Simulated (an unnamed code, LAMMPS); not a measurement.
**What do other settings change for liquid 54SiO2-18Na2O-14BaO-14ZnO (mol %) at 2500 K (76 atoms)?**

Density of this cell: 3.23 g/cm³. The cell holds 76 atoms: 15 Si, 10 Na, 4 Ba, 4 Zn and 43 O. Cell: a = 10.338 Å, b = 10.338 Å, c = 10.338 Å, α = 90.0°, β = 90.0°, γ = 90.0°. 76 atoms (15 Si, 10 Na, 4 Ba, 4 Zn, 43 O) placed at random at 3.23 g/cm³, melted at 4000 K for 10 ps at fixed volume with the Morse and Coulomb pair potential with partial charges (Pedone, Malavasi, Menziani, Cormack and Segre, J. Phys. Chem. B 110, 11780 (2006)). Snapshot at the end of a hold of 10 ps at 2500 K and fixed volume.

Geometry: as in the input.

Reference run: Kohn-Sham DFT, PBE, PAW (set soft_2), plane waves (unnamed code), cutoff 420 eV, Γ point, fixed occupations.

- r.m.s. force component: 2.389 eV/Å
- pressure: 6.524 GPa
- gap (highest filled to lowest empty level): 0.9751 eV
- SCF cycles: 11
- time: 14 s on 4 threads of Arm Neoverse V2, shared host

Variants, in no order:
A. support functions low
B. cutoff 350 eV
C. cutoff 200 eV
D. JTH PAW set (1440 eV)

**Question.** Rank the variants by how far their forces lie from the reference's, least first.

A, B, D, C.

```tsv
variant	Δ force, r.m.s. (meV/Å)	share of r.m.s. force (%)
A. support functions low	0.999	0.0418
B. cutoff 350 eV	8.37	0.350
D. JTH PAW set (1440 eV)	112	4.67
C. cutoff 200 eV	485	20.3
```

[Logs are printed without paths, hosts, clocks, repeated set-up lines and the standing remarks that a program may print on its own settings, such as how far it seeks lower states.]

[Hosts, paths, dates, database ids (printed as entryN), source tags and the programs' standing remarks are cut or masked in the printed files.]
